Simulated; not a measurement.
# Phonons of MoSe2 (P6_3/mmc) against volume, part 2 of 2

Aim: how do the optical modes of MoSe2 (P6_3/mmc) move with volume?

DFT LDA, scalar-relativistic, plane waves, PAW; PAW set soft_1.

So far, mean high-frequency dielectric constant: step 4 (zone-centre response at rest) 14.1.

The database entry behind the starting cell has ideal inner coordinates that were not refined, so it need not match the best structure at ambient conditions.

## Step 6: Modes of this member: 1.06 times the volume at rest

The zone-centre modes follow for 1.06 times the volume at rest, with the response to a field.

input.yaml

```yaml
crystal:
  lattice:
    - [3.2645046624, 0.0, 0.0]
    - [-1.6322523312, 2.8271439684, 0.0]
    - [0.0, 0.0, 13.3717872461]
  atoms:
    - { symbol: Se, position: [0.3333333333, 0.6666666667, 0.6262790888] }
    - { symbol: Se, position: [0.6666666667, 0.3333333333, 0.1262790888] }
    - { symbol: Se, position: [0.3333333333, 0.6666666667, 0.8737209112] }
    - { symbol: Se, position: [0.6666666667, 0.3333333333, 0.3737209112] }
    - { symbol: Mo, position: [0.3333333333, 0.6666666667, 0.25] }
    - { symbol: Mo, position: [0.6666666667, 0.3333333333, 0.75] }
kpoints:
  mp_grid: { grid: [12, 12, 3] }
hamiltonian:
  xc: lda
  pseudopotentials: { kind: paw, paw: { folder: soft_1 }, xc_functional: pbe }
scf:
  occupations: { method: fixed }
output:
  eigenvalues: true
phonons:
  method: dfpt
  dielectric: true
  rigid_motions: translations
```

Run with:

```
> dft run input.yaml --threads 8 --pin off --max-ram 16384MiB --backend cpu --events-out ev --progress --plain --runs-dir out
```

Wall time 2.6 min (8 threads of Arm Neoverse V1, shared host); peak memory 3.5 GiB.

This step gave:

| Item | Value |
| --- | --- |
| sum-rule residual before enforcement | 2.05e-4 eV/Å² |
| miss of the charge sum rule | 0.03334 e |
| estimated error of the dielectric tensor | 0.09403 |
| estimated error of the Born charges | 0.02687 e |
| highest optical mode at the zone centre (no LO-TO term) | 354.4 cm⁻¹ |
| lowest optical zone-centre mode | 18.32 cm⁻¹ |
| mean high-frequency dielectric constant | 12.91 |
| largest Born charge (third of the trace) | -1.534 e |
| mean static dielectric constant | 13.31 |
| top of the zone-centre spectrum with the field | 354.5 cm⁻¹ |

Without the LO-TO term. Patterns of degenerate modes are one choice out of their space. The modes at Γ (shares of kinetic energy by element, %):

```
mode  frequency (cm⁻¹)      symmetry  Se %  Mo %
   1               0.0      acoustic    62    38
   2               0.0      acoustic    62    38
   3               0.0      acoustic    62    38
   4              18.3           E2g    62    38
   5              18.3           E2g    62    38
   6              19.5           B1g    62    38
   7             168.5           E2u   100     0
   8             168.5           E2u   100     0
   9             169.1           E1g   100     0
  10             169.1           E1g   100     0
  11             242.1           A1g   100     0
  12             242.2           B2u   100     0
  13             287.8  not assigned    38    62
  14             287.8  not assigned    38    62
  15             287.8  not assigned    38    62
  16             287.8  not assigned    38    62
  17             352.4           A2u    38    62
  18             354.4           B1g    38    62
```

Transverse modes. Infrared lines, with heights relative to the strongest:

```
position (cm⁻¹)  lines merged  relative intensity
             18             1                 0.0
             20             1                 0.0
            168             1                 0.0
            169             1                 0.0
            242             2                 0.0
            288             2                 100
            352             1                  11
            354             1                 0.0
```

Without the LO-TO term the lowest optical mode is real, 18.3 cm⁻¹, and the highest lies at 354.4 cm⁻¹.

Between step 4 and this run (volume ratio 1.06) the value for the mean high-frequency dielectric constant moves from 14.1 to 12.9 (-8 %).

## Step 7: Relaxation of a member: 0.9 times the volume at rest

The cell is set to 0.9 times the volume at rest, and shape and atoms relax at that volume.

input.yaml

```yaml
crystal:
  lattice:
    - [3.1722508643, 0.0, 0.0]
    - [-1.5861254322, 2.7472498357, 0.0]
    - [0.0, 0.0, 12.0233541603]
  atoms:
    - { symbol: Se, position: [0.3333333333, 0.6666666667, 0.6126159071] }
    - { symbol: Se, position: [0.6666666667, 0.3333333333, 0.1126159071] }
    - { symbol: Se, position: [0.3333333333, 0.6666666667, 0.8873840929] }
    - { symbol: Se, position: [0.6666666667, 0.3333333333, 0.3873840929] }
    - { symbol: Mo, position: [0.3333333333, 0.6666666667, 0.25] }
    - { symbol: Mo, position: [0.6666666667, 0.3333333333, 0.75] }
kpoints:
  mp_grid: { grid: [12, 12, 3] }
hamiltonian:
  xc: lda
  pseudopotentials: { kind: paw, paw: { folder: soft_1 }, xc_functional: pbe }
scf:
  occupations: { method: gaussian, width: 0.02 }
output:
  forces: true
  stress: true
  eigenvalues: true
relax:
  adjacent_minimum: "off"
  f_tol: 0.001
  max_steps: 60
  cell: { stress_tol: 0.01, fix: [volume] }
```

Wall time 12 s (8 threads); peak memory 0.7 GiB; 92 s of CPU time.

Step by step:

```
step  energy less that of the first step (eV)  largest force component (eV/Å)  pressure (GPa)  volume (Å³)
   1                                   0.0000                          0.3523            9.74       104.78
   2                                   0.0014                          0.3251            6.30       104.78
   3                                  -0.0121                          0.0377            7.87       104.78
   4                                  -0.0120                          0.0018            7.88       104.78
   5                                  -0.0128                          0.0003            7.96       104.78
  6*                                  -0.0128                          0.0003            7.96       104.78
```

Relaxation steps marked * repeat the geometry before them on a plane-wave basis chosen anew for their cell, so energy and pressure can jump there. Relaxation steps 2, 4 were tried and not accepted.

Forces are held to the 24 operations that the run works with; a distortion that breaks them can't arise in this run.

```
conventional cell, symmetrised  before   after  change
                         a (Å)   3.172   3.177  +0.2 %
                         b (Å)   3.172   3.177  +0.2 %
                         c (Å)  12.023  11.985  -0.3 %
              volume (Å³/atom)   17.46   17.46  +0.0 %
```

The atoms that moved most (Å, as changes of fractional coordinates times the final cell):

```
atom     dx     dy      dz  length
 Se3  0.000  0.000   0.019   0.019
 Se4  0.000  0.000   0.019   0.019
 Se1  0.000  0.000  -0.019   0.019
 Se2  0.000  0.000  -0.019   0.019
```

The relaxed structure:

```xyz
6
Lattice="3.1773 0.0000 0.0000 -1.5886 2.7516 0.0000 0.0000 0.0000 11.9853" Properties=species:S:1:pos:R:3 pbc="T T T"
Se    0.0000    1.8344    7.3229
Se    1.5886    0.9172    1.3303
Se    0.0000    1.8344   10.6550
Se    1.5886    0.9172    4.6624
Mo    0.0000    1.8344    2.9963
Mo    1.5886    0.9172    8.9889
```

Numbers from this step:

```
pressure          : 7.960 GPa
gap on the k-mesh : 0.3724 eV
volume per atom   : 17.46 Å³
```

The largest force component left is 0.32 meV/Å, at a pressure of 7.96 GPa.

## Step 8: Zone-centre modes of the member: 0.9 times the volume at rest

The zone-centre modes follow for 0.9 times the volume at rest, with the response to a field.

input.yaml

```yaml
crystal:
  lattice:
    - [3.1772885923, 0.0, 0.0]
    - [-1.5886442962, 2.7516126361, 0.0]
    - [0.0, 0.0, 11.985257294]
  atoms:
    - { symbol: Se, position: [0.3333333333, 0.6666666667, 0.6109919356] }
    - { symbol: Se, position: [0.6666666667, 0.3333333333, 0.1109919356] }
    - { symbol: Se, position: [0.3333333333, 0.6666666667, 0.8890080644] }
    - { symbol: Se, position: [0.6666666667, 0.3333333333, 0.3890080644] }
    - { symbol: Mo, position: [0.3333333333, 0.6666666667, 0.25] }
    - { symbol: Mo, position: [0.6666666667, 0.3333333333, 0.75] }
kpoints:
  mp_grid: { grid: [12, 12, 3] }
hamiltonian:
  xc: lda
  pseudopotentials: { kind: paw, paw: { folder: soft_1 }, xc_functional: pbe }
scf:
  occupations: { method: fixed }
output:
  eigenvalues: true
phonons:
  method: dfpt
  dielectric: true
  rigid_motions: translations
```

The job ended after 2.3 min (8 threads; peak memory 3.1 GiB; 17 min of CPU time).

Numbers from this step:

| Item | Value |
| --- | --- |
| sum-rule residual before enforcement | 1.48e-4 eV/Å² |
| miss of the charge sum rule | 0.01983 e |
| estimated error of the dielectric tensor | 0.1029 |
| estimated error of the Born charges | 0.02496 e |
| highest optical mode at the zone centre (no LO-TO term) | 370.2 cm⁻¹ |
| lowest optical zone-centre mode | 48.79 cm⁻¹ |
| mean high-frequency dielectric constant | 16.27 |
| largest Born charge (third of the trace) | -1.842 e |
| mean static dielectric constant | 16.82 |
| top of the zone-centre spectrum with the field | 370.2 cm⁻¹ |

Without the LO-TO term. Patterns of degenerate modes are one choice out of their space. Modes at Γ, with each element's share of the kinetic energy:

```
mode  frequency (cm⁻¹)  symmetry  Se %  Mo %
   1               0.0  acoustic    62    38
   2               0.0  acoustic    62    38
   3               0.0  acoustic    62    38
   4              48.8       E2g    63    37
   5              48.8       E2g    63    37
   6              86.9       B1g    61    39
   7             174.6       E2u   100     0
   8             174.6       E2u   100     0
   9             180.3       E1g   100     0
  10             180.3       E1g   100     0
  11             250.6       B2u   100     0
  12             264.3       A1g   100     0
  13             297.8       E2g    37    63
  14             297.8       E2g    37    63
  15             298.6       E1u    38    62
  16             298.6       E1u    38    62
  17             363.0       A2u    38    62
  18             370.2       B1g    39    61
```

Transverse modes. Infrared lines, with heights relative to the strongest:

```
position (cm⁻¹)  relative intensity
             49                 0.0
             87                 0.0
            175                 0.0
            180                 0.0
            251                 0.0
            264                 0.0
            298                 0.0
            299                 100
            363                  32
            370                 0.0
```

Without the LO-TO term the lowest optical mode is real, 48.8 cm⁻¹, and the highest lies at 370.2 cm⁻¹.

For the mean high-frequency dielectric constant, step 4 gave 14.1; this run, with volume ratio 0.9, gives 16.3 (+15 %).

## Step 9: All members side by side

The members are set side by side, also those not shown above.

Each row is one cell with its response, relaxed at fixed volume as far as symmetry leaves anything free; energies are extrapolated to zero smearing, and E0 is that at rest; the axis is the Cartesian z axis of the cell; shape and atoms are relaxed in each cell where symmetry leaves them free. State of the crystal along the series:

```
volume ratio  V (Å³/atom)  pressure (GPa)  E - E0 (meV/atom)  first cell vector (Å)  third cell vector (Å)  gap on mesh (eV)  ε∞ along the axis  ε∞ across the axis, mean  ε0 along the axis  ε0 across the axis, mean  largest Born charge in size, a third of the trace (e)  top mode with the field, highest of q along x, y and z (cm⁻¹)
         0.9        17.46            7.96              39.98                  3.177                  11.98            0.3724              12.98                     17.91              13.28                      18.6                                                  1.842                                                          370.2
        0.92        17.85           5.695              23.52                  3.196                  12.11            0.4511              12.03                     17.68              12.31                     18.34                                                  1.802                                                          366.5
        0.94        18.24           3.792              12.11                  3.212                  12.25            0.5287              11.15                     17.45               11.4                     18.09                                                  1.759                                                          363.3
        0.96        18.63           2.222              4.889                  3.226                   12.4             0.605              10.33                     17.23              10.54                     17.85                                                  1.716                                                          360.6
        0.98        19.02          0.9629              1.096                  3.238                  12.56             0.682              9.544                        17              9.726                      17.6                                                  1.675                                                          358.3
        0.99        19.21          0.4345             0.2532                  3.244                  12.65            0.7198              9.172                     16.88               9.34                     17.48                                                  1.655                                                          357.4
           1         19.4       -0.005779                  0                  3.248                  12.74            0.7595                8.8                     16.75              8.953                     17.34                                                  1.636                                                          356.7
        1.02        19.79         -0.7259             0.9433                  3.256                  12.94             0.838              8.102                      16.5              8.229                     17.08                                                  1.599                                                          355.4
        1.04        20.18          -1.212              3.324                  3.261                  13.15            0.9181              7.445                     16.23              7.548                      16.8                                                  1.564                                                          354.7
        1.06        20.57           -1.49               6.62                  3.264                  13.37            0.9998              6.832                     15.95              6.915                      16.5                                                  1.534                                                          354.5
```

Without the LO-TO term; each mode is tracked from rest by its pattern, and modes that stay within 0.3 cm⁻¹ of each other stand once; shape and atoms are relaxed in each cell where symmetry leaves them free. Optical modes along the series:

```
V (Å³/atom)  mode 4 E2g (cm⁻¹)  mode 6 B1g (cm⁻¹)  mode 7 E2u (cm⁻¹)  mode 9 E1g (cm⁻¹)  mode 11 B2u (cm⁻¹)  mode 12 A1g (cm⁻¹)  mode 13 (cm⁻¹)  mode 15 (cm⁻¹)  mode 17 A2u (cm⁻¹)  mode 18 B1g (cm⁻¹)
      17.46              48.79              86.91              174.6              180.3               250.6               264.3           297.8           298.6                 363               370.2
      17.85              44.53              78.45              173.2                178               248.6               259.7           295.5           296.2               360.2               366.5
      18.24              40.37              69.95              172.1              175.9               246.8               255.5           293.5           294.1               357.7               363.3
      18.63              36.35              61.51                171                174               245.4               251.9           291.8           292.2               355.8               360.6
      19.02              32.41              53.05              170.1              172.5               244.2               248.9           290.4           290.7               354.2               358.3
      19.21              30.51               48.9              169.8              171.8               243.7               247.6           289.7             290               353.6               357.4
       19.4              28.61              44.65              169.5              171.2               243.3               246.4           289.3           289.5               353.2               356.7
      19.79                 25              36.35                169              170.2               242.7               244.4           288.4           288.6               352.5               355.4
      20.18              21.56              28.05              168.6              169.6               242.3                 243             288           288.1               352.2               354.7
      20.57              18.32              19.51              168.5              169.1               242.2               242.1           287.8           287.8               352.4               354.4
```

From cubic fits (parabolas where under five rows exist) of ln ω and P against ln V through the rows within about 4 % of rest: γ = −d ln ω / d ln V and dω/dP = γ ω / B. Slopes at rest:

```
       mode  fitted frequency at rest (cm⁻¹)  Grüneisen parameter γ  dω/dP (cm⁻¹/GPa)
 mode 4 E2g                             28.6                   6.49              4.43
 mode 6 B1g                             44.7                   9.34              9.98
 mode 7 E2u                            169.5                   0.17               0.7
 mode 9 E1g                            171.2                   0.32              1.32
mode 11 B2u                            243.3                   0.15              0.88
mode 12 A1g                            246.4                   0.45              2.66
    mode 13                            289.2                   0.16              1.12
    mode 15                            289.5                   0.18              1.24
mode 17 A2u                            353.1                   0.12              1.01
mode 18 B1g                            356.7                    0.2              1.71
```

## Step 10: Summary of results

* members: 10
* highest optical mode at the zone centre (no LO-TO term), at rest: 356.7 cm⁻¹
* bulk modulus at rest: 41.9 GPa
* mode 13, γ: 0.16
* mode 15, γ: 0.18
* mode 17 A2u, γ: 0.12
* mode 18 B1g, γ: 0.20

In words: The series spans -1.5 to 8.0 GPa, and the slope at rest gives a bulk modulus of 42 GPa. Among the modes in the table of slopes γ runs from 0.12 (mode 17 A2u) to 9.34 (mode 6 B1g). ε∞ along z is 8.80 at rest, with d ln ε∞ / d ln V = -4.10. One k mesh and one cutoff serve the ground states and modes of all volumes; the field response picks its own mesh. These are harmonic frequencies at zero temperature: anharmonic shifts, linewidths and thermal expansion are left out. The PAW files were made for PBE; the program adapts parts of them to the functional of the run, but their partial waves stay those of PBE, an approximation that was not tested in this session. Only the zone centre was solved, so an instability at another wavevector cannot show here. The level has no dispersion term, on which the spacing and the interlayer modes of this layered crystal depend.

Comparison with the measured values:

| quantity | measured | LDA, PAW; PAW set soft_1 |
| --- | --- | --- |
| lattice constant a (Å) | 3.285 | 3.248 (-1.1 %) |
| lattice constant c (Å) | 12.921 | 12.742 (-1.4 %) |
| Raman mode, A1g (cm⁻¹) | 243.5 | 246 (+1.2 %) |
| Raman mode, E2g(1) (cm⁻¹) | 285 | 289 (+1.5 %) |

Measured values from arxiv:1906.09923 (2019) and arxiv:2208.02505 (2022).

**Verdict.** The lattice constant a is off by -1.1 %: fair agreement. The lattice constant c is off by -1.4 %: fair agreement. The Raman mode is off by +1.2 %: good agreement. The Raman mode is off by +1.5 %: good agreement. The grades are ours: good and fair within 0.7 and 1.5 % for the lattice constant a, 0.8 and 2 % for the lattice constant c and 3 and 7 % for the Raman mode. For lattice constants and Raman mode the calculation has a static lattice, without zero-point motion or thermal expansion (measured at up to 300 K).

[Logs are printed without paths, hosts, clocks, repeated set-up lines and the standing remarks that a program may print on its own settings, such as how far it seeks lower states.]

[Hosts, paths, dates, database ids (printed as entryN), source tags and the programs' standing remarks are cut or masked in the printed files.]
